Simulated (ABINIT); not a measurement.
# A GW chain in ABINIT: CaF2 (Fluorite), part 2 of 3

Wanted: ground state, empty states, screening and self-energy for CaF2 (Fluorite).

ABINIT 10.8.3; LDA and many-body steps on it, plane waves. Known limits of the many-body steps: not at the basis limit; coarse k mesh.

So far. Step 2 (Ground state): The gap is indirect, with the least direct gap 0.26 eV higher.

### Step 3. Bands along the symmetry lines

Level of this step: DFT, LDA, plane waves, norm-conserving pseudopotentials (ABINIT).

Levels along a band path, at the cheap level, show where the edges lie and whether the meshes to come will hold them.

Contents of run.abi:

```
acell 3*1.0 Angstrom
rprim 
  0.000000000000 2.731000000000 2.731000000000
  2.731000000000 0.000000000000 2.731000000000
  2.731000000000 2.731000000000 -0.000000000000
ntypat 2
znucl 20 9
natom 3
typat 1 2 2
xred 
  0.000000000000 0.000000000000 0.000000000000
  0.250000000000 0.250000000000 0.250000000000
  0.750000000000 0.750000000000 0.750000000000
pp_dirpath "pseudos"
pseudos "Ca.upf, F.upf"
ecut 36
iscf -2
irdden 1
kptopt 0
nkpt 50
kpt 
  0.00000000 0.00000000 0.00000000
  0.06250000 0.00000000 0.06250000
  0.12500000 0.00000000 0.12500000
  0.18750000 0.00000000 0.18750000
  0.25000000 0.00000000 0.25000000
  0.31250000 0.00000000 0.31250000
  0.37500000 0.00000000 0.37500000
  0.43750000 0.00000000 0.43750000
  0.50000000 0.00000000 0.50000000
  0.51562500 0.03125000 0.51562500
  0.53125000 0.06250000 0.53125000
  0.54687500 0.09375000 0.54687500
  0.56250000 0.12500000 0.56250000
  0.57812500 0.15625000 0.57812500
  0.59375000 0.18750000 0.59375000
  0.60937500 0.21875000 0.60937500
  0.62500000 0.25000000 0.62500000
  0.37500000 0.37500000 0.75000000
  0.32812500 0.32812500 0.65625000
  0.28125000 0.28125000 0.56250000
  0.23437500 0.23437500 0.46875000
  0.18750000 0.18750000 0.37500000
  0.14062500 0.14062500 0.28125000
  0.09375000 0.09375000 0.18750000
  0.04687500 0.04687500 0.09375000
  0.00000000 0.00000000 0.00000000
  0.06250000 0.06250000 0.06250000
  0.12500000 0.12500000 0.12500000
  0.18750000 0.18750000 0.18750000
  0.25000000 0.25000000 0.25000000
  0.31250000 0.31250000 0.31250000
  0.37500000 0.37500000 0.37500000
  0.43750000 0.43750000 0.43750000
  0.50000000 0.50000000 0.50000000
  0.50000000 0.46875000 0.53125000
  0.50000000 0.43750000 0.56250000
  0.50000000 0.40625000 0.59375000
  0.50000000 0.37500000 0.62500000
  0.50000000 0.34375000 0.65625000
  0.50000000 0.31250000 0.68750000
  0.50000000 0.28125000 0.71875000
  0.50000000 0.25000000 0.75000000
  0.50000000 0.21875000 0.71875000
  0.50000000 0.18750000 0.68750000
  0.50000000 0.15625000 0.65625000
  0.50000000 0.12500000 0.62500000
  0.50000000 0.09375000 0.59375000
  0.50000000 0.06250000 0.56250000
  0.50000000 0.03125000 0.53125000
  0.50000000 0.00000000 0.50000000
istwfk *1
nband 19
nbdbuf 2
tolwfr 1e-08
nstep 40
prtwf 0
prtvol 0
indata_prefix "in"
outdata_prefix "out"
tmpdata_prefix "tmp"
```

Run with:

```bash
> OMP_NUM_THREADS=1 mpirun -n 4 abinit run.abi > log
```

Numbers of over 12 decimals in the logs are rounded to 6 here.

Log:

```text
.Version 10.8.3 of ABINIT. v10.8.2 released Aug 2026.

 Symmetries : space group Fm -3 m (#225); Bravais cF (face-center cubic)
[... echo of the input left out ...]
== DATASET  1 ==================================================================
-   mpi_nproc: 4, omp_nthreads: 1 (-1 if OMP is not activated)

--- !DatasetInfo
iteration_state: {dtset: 1, }
dimensions: {natom: 3, nkpt: 50, mband: 19, nsppol: 1, nspinor: 1, nspden: 1, mpw: 2874, }
cutoff_energies: {ecut:  36.0, pawecutdg:  -1.0, }
electrons: {nelect:   2.40000000E+01, charge:   0.00000000E+00, occopt:   1.00000000E+00, tsmear:   1.00000000E-02, }

 Real(R)+Recip(G) space primitive vectors, cartesian coordinates (Bohr,Bohr^-1):
 R(1)=  0.0000000  5.1608420  5.1608420  G(1)= -0.0968834  0.0968834  0.0968834
 R(2)=  5.1608420  0.0000000  5.1608420  G(2)=  0.0968834 -0.0968834  0.0968834
 R(3)=  5.1608420  5.1608420  0.0000000  G(3)=  0.0968834  0.0968834 -0.0968834
 Unit cell volume ucvol=  2.7491073E+02 bohr^3
 Angles (23,13,12)=  6.00000000E+01  6.00000000E+01  6.00000000E+01 degrees

 getcut: wavevector=  0.0000  0.0000  0.0000  ngfft=  40  40  40
         ecut(hartree)=     36.000   => boxcut(ratio)=   2.02912

--- Pseudopotential description ------------------------------------------------
- Ca Generated using ONCVPSP code by D. R. Hamann
- 20.00000  10.00000  180309                  znucl, zion, pspdat
12 -1012 2 -1 1724                            pspcod,pspxc,lmax,lloc,mmax
     nproj     2     2     2
  pspatm : epsatm=   12.51424511
         --- l  ekb(1:nproj) -->
             0   10.026170    0.975458
             1    2.942990    0.445396
             2   -3.490458   -1.115963
 pspatm: atomic psp has been read  and splines computed

- F Generated using ONCVPSP code by D. R. Hamann
-  9.00000   7.00000  201202                  znucl, zion, pspdat
12 -1012 2 -1 824                             pspcod,pspxc,lmax,lloc,mmax
     nproj     2     2     1
  pspatm : epsatm=    4.94580260
         --- l  ekb(1:nproj) -->
[...]
2   -2.364936
 pspatm: atomic psp has been read  and splines computed

--------------------------------------------------------------------------------

================================================================================
 prteigrs : about to open file out_EIG
 Non-SCF case, kpt    1 (  0.00000  0.00000  0.00000), residuals and eigenvalues=
  2.10E-09  7.44E-09  8.43E-09  1.73E-09  3.81E-09  9.83E-09  2.65E-09  3.33E-09
  5.44E-09  1.46E-09  8.23E-09  9.36E-09  1.43E-09  1.89E-09  5.29E-09  5.59E-09
[...]
-1.2773E+00 -6.8833E-01 -6.5831E-01 -5.8570E-01 -5.8570E-01 -5.8570E-01
 -5.1568E-02 -5.1568E-02 -5.1568E-02  1.8025E-02  1.8025E-02  1.8025E-02
  2.8283E-01  3.6068E-01  3.6068E-01  4.3939E-01  4.3939E-01  4.3939E-01
  6.3485E-01
 Non-SCF case, kpt    2 (  0.06250  0.00000  0.06250), residuals and eigenvalues=
  7.75E-09  7.21E-09  3.82E-09  1.77E-09  7.93E-09  2.52E-09  2.28E-09  4.15E-09
[...]
6.3104E-01
 Non-SCF case, kpt    3 (  0.12500  0.00000  0.12500), residuals and eigenvalues=
[...]
6.2286E-01
[...]
Non-SCF case, kpt   49 (  0.50000  0.03125  0.53125), residuals and eigenvalues=
[...]
5.6199E-01
 Non-SCF case, kpt   50 (  0.50000  0.00000  0.50000), residuals and eigenvalues=
[...]
-7.4685E-02 -3.3967E-02 -3.3967E-02  1.3923E-02  1.3923E-02  2.7487E-02
  3.1780E-01  3.7499E-01  3.9643E-01  4.2631E-01  4.2631E-01  5.0478E-01
  5.6237E-01

--- !ResultsGS
iteration_state: {dtset: 1, }
comment   : Summary of ground state results
lattice_vectors:
- [  0.0000000,   5.1608420,   5.1608420, ]
- [  5.1608420,   0.0000000,   5.1608420, ]
- [  5.1608420,   5.1608420,  -0.0000000, ]
lattice_lengths: [   7.29853,    7.29853,    7.29853, ]
lattice_angles: [ 60.000,  60.000,  60.000, ] # degrees, (23, 13, 12)
lattice_volume:   2.7491073E+02
convergence: {deltae:  0.000E+00, res2:  0.000E+00, residm:  9.993E-09, diffor:  0.000E+00, }
etotal    :  -8.80996353E+01
entropy   :   0.00000000E+00
fermie    :   2.74869346E-02
cartesian_stress_tensor: null
pressure_GPa: null
xred      :
- [  0.0000E+00,   0.0000E+00,   0.0000E+00, Ca]
- [  2.5000E-01,   2.5000E-01,   2.5000E-01,  F]
- [  7.5000E-01,   7.5000E-01,   7.5000E-01,  F]
cartesian_forces: null
force_length_stats: {min: null, max: null, mean: null, }

 Integrated electronic density in atomic spheres:
 ------------------------------------------------
 Atom  Sphere_radius  Integrated_density
[...]
================================================================================

 ----iterations are completed or convergence reached----

 Mean square residual over all n,k,spin=   51.057E-10; max=  99.933E-10
 reduced coordinates (array xred) for    3 atoms
[...]
cartesian coordinates (angstrom) at end:
    1      0.000000     0.000000     0.000000
    2      1.365500     1.365500     1.365500
    3      4.096500     4.096500     4.096500
 length scales=  1.889726125908  1.889726125908  1.889726125908 bohr
              =  1.000000000000  1.000000000000  1.000000000000 angstroms
 prteigrs : about to open file out_EIG
 Eigenvalues (hartree) for nkpt=  50  k points:
 kpt#   1, nband= 19, wtk=  1.00000, kpt=  0.0000  0.0000  0.0000 (reduced coord)
[...]
kpt#   2, nband= 19, wtk=  1.00000, kpt=  0.0625  0.0000  0.0625 (reduced coord)
[...]
kpt#   3, nband= 19, wtk=  1.00000, kpt=  0.1250  0.0000  0.1250 (reduced coord)
[...]
kpt#  49, nband= 19, wtk=  1.00000, kpt=  0.5000  0.0313  0.5313 (reduced coord)
[...]
0.42634    0.50713    0.56199
 kpt#  50, nband= 19, wtk=  1.00000, kpt=  0.5000  0.0000  0.5000 (reduced coord)
  -1.27554   -0.70247   -0.67017   -0.58983   -0.58983   -0.55846   -0.07469   -0.03397
  -0.03397    0.01392    0.01392    0.02749    0.31780    0.37499    0.39643    0.42631
   0.42631    0.50478    0.56237

== END DATASET(S) ==============================================================
================================================================================

 -outvars: echo values of variables after computation  --------
            nband          19
             nkpt          50
          spgroup         225
 [... the other variables as echoed above ...]

 Calculation completed.
```

Run time: 22 s. Hardware: 4 MPI ranks of Arm Neoverse N1, shared host; peak memory 0.29 GiB; 89 s of CPU time.

This step gave:

| Item | Value |
| --- | --- |
| gap | 6.948 eV |
| k of the valence top | 0.5, 0, 0.5 |
| k of the conduction bottom | 0, 0, 0 |
| least direct gap | 7.206 eV |

The gap is 6.948 eV, as in the run before at this level.

The electronic bands at the labelled points (eV, zero at the top of the highest filled band):

```
    point  band 9  band 10  band 11  band 12  band 13  band 14  band 15  band 16
        Γ   -2.15    -0.26    -0.26    -0.26     6.95     9.07     9.07    11.21
  halfway   -1.66    -1.17    -0.26    -0.26     8.37     9.24     9.52    10.46
        X   -1.67    -0.37    -0.37     0.00     7.90     9.46    10.04    10.85
  halfway   -1.64    -0.44    -0.39    -0.02     7.98     9.50     9.95    10.62
        U   -1.53    -0.66    -0.45    -0.10     8.16     9.64     9.74    10.29
jump to K   -1.53    -0.66    -0.45    -0.10     8.16     9.64     9.74    10.29
  halfway   -1.37    -1.22    -0.82    -0.23     8.52     9.16     9.42    10.53
        Γ   -2.15    -0.26    -0.26    -0.26     6.95     9.07     9.07    11.21
  halfway   -1.71    -0.84    -0.52    -0.52     8.27     9.18     9.18    10.80
        L   -1.32    -1.27    -0.85    -0.85     9.29     9.29     9.68    10.34
  halfway   -1.30    -0.98    -0.51    -0.43     8.53     9.47     9.79    10.24
        W   -1.06    -1.06    -0.28    -0.09     8.23     9.67     9.87     9.87
  halfway   -1.50    -0.58    -0.33    -0.04     8.05     9.55     9.88    10.42
        X   -1.67    -0.37    -0.37     0.00     7.90     9.46    10.04    10.85
```

### Step 4. Empty states on the mesh, 4×4×4 mesh, 32 bands

The sums over transitions need many empty states on a uniform mesh; this step solves for them.

Contents of run.abi:

```
acell 3*1.0 Angstrom
rprim 
  0.000000000000 2.731000000000 2.731000000000
  2.731000000000 0.000000000000 2.731000000000
  2.731000000000 2.731000000000 -0.000000000000
ntypat 2
znucl 20 9
natom 3
typat 1 2 2
xred 
  0.000000000000 0.000000000000 0.000000000000
  0.250000000000 0.250000000000 0.250000000000
  0.750000000000 0.750000000000 0.750000000000
pp_dirpath "pseudos"
pseudos "Ca.upf, F.upf"
ecut 36
ngkpt 4 4 4
nshiftk 1
shiftk 0 0 0
kptopt 1
chksymbreak 0
iscf -2
irdden 1
istwfk *1
nband 32
nbdbuf 4
tolwfr 1e-09
nstep 60
prtvol 0
indata_prefix "in"
outdata_prefix "out"
tmpdata_prefix "tmp"
```

Log:

```text
.Version 10.8.3 of ABINIT. v10.8.2 released Aug 2026.

 Symmetries : space group Fm -3 m (#225); Bravais cF (face-center cubic)
[... echo of the input left out ...]
== DATASET  1 ==================================================================
-   mpi_nproc: 4, omp_nthreads: 1 (-1 if OMP is not activated)

--- !DatasetInfo
iteration_state: {dtset: 1, }
dimensions: {natom: 3, nkpt: 8, mband: 32, nsppol: 1, nspinor: 1, nspden: 1, mpw: 2874, }
cutoff_energies: {ecut:  36.0, pawecutdg:  -1.0, }
electrons: {nelect:   2.40000000E+01, charge:   0.00000000E+00, occopt:   1.00000000E+00, tsmear:   1.00000000E-02, }

 Real(R)+Recip(G) space primitive vectors, cartesian coordinates (Bohr,Bohr^-1):
 R(1)=  0.0000000  5.1608420  5.1608420  G(1)= -0.0968834  0.0968834  0.0968834
 R(2)=  5.1608420  0.0000000  5.1608420  G(2)=  0.0968834 -0.0968834  0.0968834
 R(3)=  5.1608420  5.1608420  0.0000000  G(3)=  0.0968834  0.0968834 -0.0968834
 Unit cell volume ucvol=  2.7491073E+02 bohr^3
 Angles (23,13,12)=  6.00000000E+01  6.00000000E+01  6.00000000E+01 degrees

 getcut: wavevector=  0.0000  0.0000  0.0000  ngfft=  40  40  40
         ecut(hartree)=     36.000   => boxcut(ratio)=   2.02912

--- Pseudopotential description ------------------------------------------------
- Ca Generated using ONCVPSP code by D. R. Hamann
- 20.00000  10.00000  180309                  znucl, zion, pspdat
12 -1012 2 -1 1724                            pspcod,pspxc,lmax,lloc,mmax
     nproj     2     2     2
  pspatm : epsatm=   12.51424511
         --- l  ekb(1:nproj) -->
             0   10.026170    0.975458
             1    2.942990    0.445396
             2   -3.490458   -1.115963
 pspatm: atomic psp has been read  and splines computed

- F Generated using ONCVPSP code by D. R. Hamann
-  9.00000   7.00000  201202                  znucl, zion, pspdat
12 -1012 2 -1 824                             pspcod,pspxc,lmax,lloc,mmax
     nproj     2     2     1
  pspatm : epsatm=    4.94580260
         --- l  ekb(1:nproj) -->
[...]
2   -2.364936
 pspatm: atomic psp has been read  and splines computed

--------------------------------------------------------------------------------

================================================================================
 prteigrs : about to open file out_EIG
 Non-SCF case, kpt    1 (  0.00000  0.00000  0.00000), residuals and eigenvalues=
  1.13E-10  4.20E-10  5.05E-10  6.12E-10  7.98E-10  9.91E-10  1.63E-10  6.27E-10
  7.59E-10  9.54E-11  1.13E-10  5.59E-10  4.44E-10  9.68E-11  2.03E-10  1.16E-10
  3.30E-10  7.34E-10  5.66E-11  2.00E-10  3.46E-10  5.78E-10  2.32E-10  5.50E-10
[...]
-1.2773E+00 -6.8833E-01 -6.5831E-01 -5.8570E-01 -5.8570E-01 -5.8570E-01
 -5.1568E-02 -5.1568E-02 -5.1568E-02  1.8025E-02  1.8025E-02  1.8025E-02
  2.8283E-01  3.6068E-01  3.6068E-01  4.3939E-01  4.3939E-01  4.3939E-01
  6.3485E-01  6.3485E-01  6.3485E-01  8.5000E-01  8.8703E-01  8.8703E-01
  9.5356E-01  9.5356E-01  9.5356E-01  1.0226E+00  1.0226E+00  1.0226E+00
  1.2444E+00  1.3213E+00
 prteigrs : prtvol=0 or 1, do not print more k-points.

--- !ResultsGS
iteration_state: {dtset: 1, }
comment   : Summary of ground state results
lattice_vectors:
- [  0.0000000,   5.1608420,   5.1608420, ]
- [  5.1608420,   0.0000000,   5.1608420, ]
- [  5.1608420,   5.1608420,  -0.0000000, ]
lattice_lengths: [   7.29853,    7.29853,    7.29853, ]
lattice_angles: [ 60.000,  60.000,  60.000, ] # degrees, (23, 13, 12)
lattice_volume:   2.7491073E+02
convergence: {deltae:  0.000E+00, res2:  0.000E+00, residm:  9.908E-10, diffor:  0.000E+00, }
etotal    :  -8.80996353E+01
entropy   :   0.00000000E+00
fermie    :   2.74869346E-02
cartesian_stress_tensor: null
pressure_GPa: null
xred      :
- [  0.0000E+00,   0.0000E+00,   0.0000E+00, Ca]
- [  2.5000E-01,   2.5000E-01,   2.5000E-01,  F]
- [  7.5000E-01,   7.5000E-01,   7.5000E-01,  F]
cartesian_forces: null
force_length_stats: {min: null, max: null, mean: null, }

 Integrated electronic density in atomic spheres:
 ------------------------------------------------
 Atom  Sphere_radius  Integrated_density
[...]
================================================================================

 ----iterations are completed or convergence reached----

 Mean square residual over all n,k,spin=   44.437E-11; max=  99.079E-11
 reduced coordinates (array xred) for    3 atoms
[...]
0.250000000000      0.250000000000      0.250000000000
       0.750000000000      0.750000000000      0.750000000000

 cartesian coordinates (angstrom) at end:
    1      0.000000     0.000000     0.000000
    2      1.365500     1.365500     1.365500
    3      4.096500     4.096500     4.096500
 length scales=  1.889726125908  1.889726125908  1.889726125908 bohr
              =  1.000000000000  1.000000000000  1.000000000000 angstroms
 prteigrs : about to open file out_EIG
 Eigenvalues (hartree) for nkpt=   8  k points:
 kpt#   1, nband= 32, wtk=  0.01563, kpt=  0.0000  0.0000  0.0000 (reduced coord)
[...]
0.43939    0.43939    0.63485    0.63485    0.63485    0.85000    0.88703    0.88703
   0.95356    0.95356    0.95356    1.02255    1.02255    1.02255    1.24436    1.32130
 prteigrs : prtvol=0 or 1, do not print more k-points.

== END DATASET(S) ==============================================================
================================================================================

 -outvars: echo values of variables after computation  --------
            nband          32
             nkpt           8
          spgroup         225
 [... the other variables as echoed above ...]

 Calculation completed.
```

Wall time 8 s (4 MPI ranks); peak memory 0.26 GiB.

Numbers from this step:

* gap: 6.948 eV
* k of the valence top: 0.5, 0.5, 0
* k of the conduction bottom: 0, 0, 0
* least direct gap: 7.206 eV
* k points computed: 8
* lowest point of the top converged band, above the valence top: 27.08 eV

On this mesh the gap is 6.948 eV.

### Step 5. Screening, 4×4×4 mesh, 28 bands, screening to 87.1 eV

The RPA dielectric matrix is built and inverted for each q.

This step: RPA screening on LDA, plane waves, norm-conserving pseudopotentials.

Edit run.abi of step 4 so:

```diff
@@ -21,10 +21,11 @@
 chksymbreak 0
-iscf -2
-irdden 1
 istwfk *1
-nband 32
-nbdbuf 4
-tolwfr 1e-09
-nstep 60
-prtvol 0
+occopt 1
+irdwfk 1
+optdriver 3
+nband 28
+ecuteps 3.2
+inclvkb 2
+awtr 1
+symchi 1
 indata_prefix "in"
```

Log:

```text
.Version 10.8.3 of ABINIT. v10.8.2 released Aug 2026.

 Symmetries : space group Fm -3 m (#225); Bravais cF (face-center cubic)
[... echo of the input left out ...]
== DATASET  1 ==================================================================
-   mpi_nproc: 4, omp_nthreads: 1 (-1 if OMP is not activated)

--- !DatasetInfo
iteration_state: {dtset: 1, }
dimensions: {natom: 3, nkpt: 8, mband: 28, nsppol: 1, nspinor: 1, nspden: 1, mpw: 2874, }
cutoff_energies: {ecut:  36.0, pawecutdg:  -1.0, }
electrons: {nelect:   2.40000000E+01, charge:   0.00000000E+00, occopt:   1.00000000E+00, tsmear:   1.00000000E-02, }

 SCREENING: Calculation of the susceptibility and dielectric matrices

 Based on a program developped by R.W. Godby, V. Olevano, G. Onida, and L. Reining.
 Incorporated in ABINIT by V. Olevano, G.-M. Rignanese, and M. Torrent.
.Using double precision arithmetic ; gwpc =  8

[... cell and pseudopotentials left out ...]
--------------------------------------------------------------------------------

 ==== K-mesh for the wavefunctions ====
 Number of points in the irreducible wedge :     8
[... list of points left out ...]
 Together with 48 symmetry operations and time-reversal symmetry
 yields    64 points in the full Brillouin Zone.

 ==== Q-mesh for the screening function ====
 Number of points in the irreducible wedge :     8
[... list of points left out ...]
 Together with 48 symmetry operations and time-reversal symmetry
 yields    64 points in the full Brillouin Zone.

 setmesh: FFT mesh size selected  =    25x   25x   25
          total number of points  =        15625

 vcoul_init : cutoff-mode = AUXILIARY_FUNCTION
 q-points for optical limit:   1
     1)      0.000010    0.000020    0.000030

- screening: taking advantage of time-reversal symmetry
- Maximum band index for partially occupied states nbvw = 12
- Remaining bands to be divided among processors   nbcw = 16
- Number of bands treated by each node ~4

 Number of electrons calculated from density =   24.0000; Expected =   24.0000
 average of density, n =  0.087301
 r_s =    1.3984
 omega_plasma =   28.5013 [eV]

 calculating chi0 at frequencies [eV] :
  1    0.000000E+00    0.000000E+00
  2    0.000000E+00    2.850135E+01

--------------------------------------------------------------------------------
  q-point number  1        q = ( 0.000000, 0.000000, 0.000000) [r.l.u.]
--------------------------------------------------------------------------------
[... chi0 elements left out ...]
 For q-point:  0.000010 0.000020 0.000030
  dielectric constant =   2.2026
  dielectric constant without local fields =   2.3336

  Average fulfillment of the sum rule on Im[epsilon] for q-point    1 :     22.33  [%]
[... wings left out ...]
  q-point number  2        q = ( 0.250000, 0.000000, 0.000000) [r.l.u.]
--------------------------------------------------------------------------------
[... chi0 elements left out ...]
  Average fulfillment of the sum rule on Im[epsilon] for q-point    2 :     40.54  [%]

 [... 6 further q-points ...]
```

Elapsed: 8.2 s, on 4 MPI ranks; peak memory 0.46 GiB; 32 s of CPU time.

This step gave:

| Property | Result |
| --- | --- |
| ε∞ with local fields, on this mesh, along the program's q direction | 2.203 |
| the same without local fields | 2.334 |
| plasma frequency | 28.50 eV |
| plane waves in the screening matrix | 65 |

Local fields lower ε∞ by 6 %. On a Γ-centred mesh this coarse the value itself is usually too large, while a short band sum pulls it down.

(Continued in part 3 of 3.)

[Paths, hosts, dates, memory and timing lines, banners, echoed tables and standing remarks are left out of the program output.]

[Logs are printed without paths, hosts, clocks, repeated set-up lines and the standing remarks that a program may print on its own settings, such as how far it seeks lower states.]

[Runs of the session that timed out or met a known fault of the program may be left out.]

[Hosts, paths, dates, database ids (printed as entryN), source tags and the programs' standing remarks are cut or masked in the printed files.]

[G0W0 gaps are taken among the corrected bands and points alone; a level outside them can change the order at an edge.]

[Where the unnamed code stands beside ABINIT at settings called matched, ABINIT's density can come from a denser mesh and the files from another edition; pairs whose starting gaps differed by over 0.03 eV were left out, so agreement reads better than it is.]
